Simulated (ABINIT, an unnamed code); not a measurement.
# How the form of the self-energy moves the gap of PbI2 (P-3m1), part 2 of 2

Wanted: the gap of PbI2 (P-3m1) under several approximations, with cost.

ABINIT 10.8.3; PBE and many-body steps on it, plane waves. Known limits of the many-body steps: not at the basis limit; no spin-orbit coupling; coarse k mesh.

So far. Step 4 (G0W0, Godby-Needs plasmon pole): The gap on the mesh goes from 2.23 eV to 3.10 eV, a correction of +0.86 eV. Step 5 (G0W0, Engel-Farid plasmon pole): Against G0W0 in ABINIT (3×3×2 mesh, 291 bands, screening to 176.9 eV, Godby-Needs plasmon pole), the gap moves by +0.083 eV.

### Step 6. G0W0, Hybertsen-Louie plasmon pole

Level of this step: G0W0 on PBE, plane waves, norm-conserving pseudopotentials (ABINIT).

run.abi

```
acell 3*1.0 Angstrom
rprim 
  4.554999999978 0.000000000005 0.000000000000
  -2.277499999993 3.944745714217 0.000000000000
  0.000000000000 0.000000000000 6.977000000000
ntypat 2
znucl 82 53
natom 3
typat 1 2 2
xred 
  0.000000000000 0.000000000000 0.000000000000
  0.333333333333 0.666666666667 0.265000000000
  0.666666666667 0.333333333333 0.735000000000
pp_dirpath "pseudos"
pseudos "Pb.upf, I.upf"
ecut 34
ngkpt 3 3 2
nshiftk 1
shiftk 0 0 0
kptopt 1
chksymbreak 0
istwfk *1
occopt 1
irdwfk 1
optdriver 4
nband 291
gwcalctyp 0
ecutsigx 34
symsigma 1
nkptgw 2
kptgw 
  0.0000000000 0.0000000000 0.5000000000
  0.0000000000 0.0000000000 0.0000000000
bdgw 
  34 39
  34 39
ecuteps 6.5
irdscr 1
ppmodel 2
indata_prefix "in"
outdata_prefix "out"
tmpdata_prefix "tmp"
```

The run is started by

```bash
$ OMP_NUM_THREADS=1 mpirun -n 16 abinit run.abi > log
```

Numbers of over 12 decimals in the logs are rounded to 6 here.

What it wrote:

```text
.Version 10.8.3 of ABINIT. v10.8.2 released Aug 2026.

 Symmetries : space group P-3 m 1 (#164); Bravais hP (primitive hexag.)
[... echo of the input left out ...]
== DATASET  1 ==================================================================
-   mpi_nproc: 16, omp_nthreads: 1 (-1 if OMP is not activated)

--- !DatasetInfo
iteration_state: {dtset: 1, }
dimensions: {natom: 3, nkpt: 6, mband: 291, nsppol: 1, nspinor: 1, nspden: 1, mpw: 8051, }
cutoff_energies: {ecut:  34.0, pawecutdg:  -1.0, }
[...]
Band     E0 <VxcDFT>   SigX SigC(E0)      Z dSigC/dE  Sig(E)    E-E0       E
[...]
38   7.346 -11.220  -7.300  -3.801   0.876  -0.141 -11.116   0.105   7.451
       39   7.346 -11.220  -7.300  -3.801   0.876  -0.141 -11.116   0.105   7.451

== END DATASET(S) ==============================================================
================================================================================

 -outvars: echo values of variables after computation  --------
           etotal      0.0000000000E+00
            nband         291
             nkpt           6
          spgroup         164
 [... the other variables as echoed above ...]

 Calculation completed.
```

This step gave:

```
G0W0 gap on the points computed              : 3.238 eV
starting gap on the mesh                     : 2.234 eV
k of the valence top                         : 0, 0, 0.5
k of the conduction bottom                   : 0, 0, 0.5
least direct G0W0 gap on the computed points : 3.238 eV
```

Against G0W0 in ABINIT (3×3×2 mesh, 291 bands, screening to 176.9 eV, Godby-Needs plasmon pole), the gap moves by +0.141 eV.

### Step 7. One-shot Hartree-Fock

This step: one-shot Hartree-Fock on PBE, plane waves, norm-conserving pseudopotentials.

Changes to run.abi since step 6:

```diff
@@ -25,4 +25,4 @@
 optdriver 4
-nband 291
-gwcalctyp 0
+nband 40
+gwcalctyp 5
 ecutsigx 34
@@ -36,5 +36,4 @@
   34 39
-ecuteps 6.5
-irdscr 1
-ppmodel 2
+ixc_sigma 40
+fftgw 31
 indata_prefix "in"
```

What it wrote:

```text
.Version 10.8.3 of ABINIT. v10.8.2 released Aug 2026.

 Symmetries : space group P-3 m 1 (#164); Bravais hP (primitive hexag.)
[... echo of the input left out ...]
== DATASET  1 ==================================================================
-   mpi_nproc: 16, omp_nthreads: 1 (-1 if OMP is not activated)

--- !DatasetInfo
iteration_state: {dtset: 1, }
dimensions: {natom: 3, nkpt: 6, mband: 40, nsppol: 1, nspinor: 1, nspden: 1, mpw: 8051, }
cutoff_energies: {ecut:  34.0, pawecutdg:  -1.0, }
[...]
Band     E0 <VxcDFT>   SigX SigC(E0)      Z dSigC/dE  Sig(E)    E-E0       E
[...]
38   7.346 -11.220  -7.300   0.000   1.000   0.000  -7.300   3.920  11.267
       39   7.346 -11.220  -7.300   0.000   1.000   0.000  -7.300   3.920  11.267

== END DATASET(S) ==============================================================
================================================================================

 -outvars: echo values of variables after computation  --------
           etotal      0.0000000000E+00
            nband          40
             nkpt           6
          spgroup         164
 [... the other variables as echoed above ...]

 Calculation completed.
```

This step gave:

```yaml
quasiparticle_gap_on_the_points_computed: 7.796 eV
starting_gap_on_the_mesh: 2.234 eV
k_of_the_valence_top: 0, 0, 0.5
k_of_the_conduction_bottom: 0, 0, 0.5
least_direct_quasiparticle_gap_on_the_computed_points: 7.796 eV
```

Against G0W0 in ABINIT (3×3×2 mesh, 291 bands, screening to 176.9 eV, Godby-Needs plasmon pole), the gap moves by +4.699 eV.

### Step 8. Side by side

```
                               run   mesh  bands  screening cutoff (eV)  DFT gap (eV)  gap on the mesh (eV)  direct (eV)  ε∞ used
    G0W0, Godby-Needs plasmon pole  3×3×2    291                  176.9         2.234                 3.097        3.097     6.09
    G0W0, Engel-Farid plasmon pole  3×3×2    291                  176.9         2.234                 3.180        3.180     6.09
G0W0, Hybertsen-Louie plasmon pole  3×3×2    291                  176.9         2.234                 3.238        3.238     6.09
             one-shot Hartree-Fock  3×3×2      -                      -         2.234                 7.796        7.796        -
```

### Step 9. Summary of results

| Item | Value |
| --- | --- |
| G0W0, Godby-Needs plasmon pole | 3.097 eV |
| G0W0, Engel-Farid plasmon pole | 3.180 eV |
| G0W0, Hybertsen-Louie plasmon pole | 3.238 eV |
| one-shot Hartree-Fock | 7.796 eV |
| known limits | not at the basis limit; no spin-orbit coupling; coarse k mesh |

What this shows: G0W0, Engel-Farid plasmon pole: +0.083 eV against G0W0, Godby-Needs plasmon pole. G0W0, Hybertsen-Louie plasmon pole: +0.141 eV against G0W0, Godby-Needs plasmon pole. One-shot Hartree-Fock: +4.699 eV against G0W0, Godby-Needs plasmon pole. Bare exchange alone opens the gap to 7.80 eV; against G0W0, correlation takes back 4.70 eV. Bands and cutoff are finite, so the gap is not at the basis limit. The miss can reach some tenths of an eV and take either sign; the mesh is an error of its own. In the G0W0 runs levels were corrected at 2 k points alone, so a gap called «on the mesh» is the least over those, and an edge elsewhere would be missed. The 3×3×2 mesh is coarse for this cell, which bears on the long-range parts of exchange and screening. Where an edge is built on 6p states of lead, bismuth or thallium, scalar-relativistic gaps usually stand too wide, by a few tenths to over one eV. The many-body steps are scalar-relativistic: spin-orbit coupling is not in them.

[Paths, hosts, dates, memory and timing lines, banners, echoed tables and standing remarks are left out of the program output.]

[Logs are printed without paths, hosts, clocks, repeated set-up lines and the standing remarks that a program may print on its own settings, such as how far it seeks lower states.]

[Runs of the session that timed out or met a known fault of the program may be left out.]

[Hosts, paths, dates, database ids (printed as entryN), source tags and the programs' standing remarks are cut or masked in the printed files.]

[G0W0 gaps are taken among the corrected bands and points alone; a level outside them can change the order at an edge.]

[Where the unnamed code stands beside ABINIT at settings called matched, ABINIT's density can come from a denser mesh and the files from another edition; pairs whose starting gaps differed by over 0.03 eV were left out, so agreement reads better than it is.]
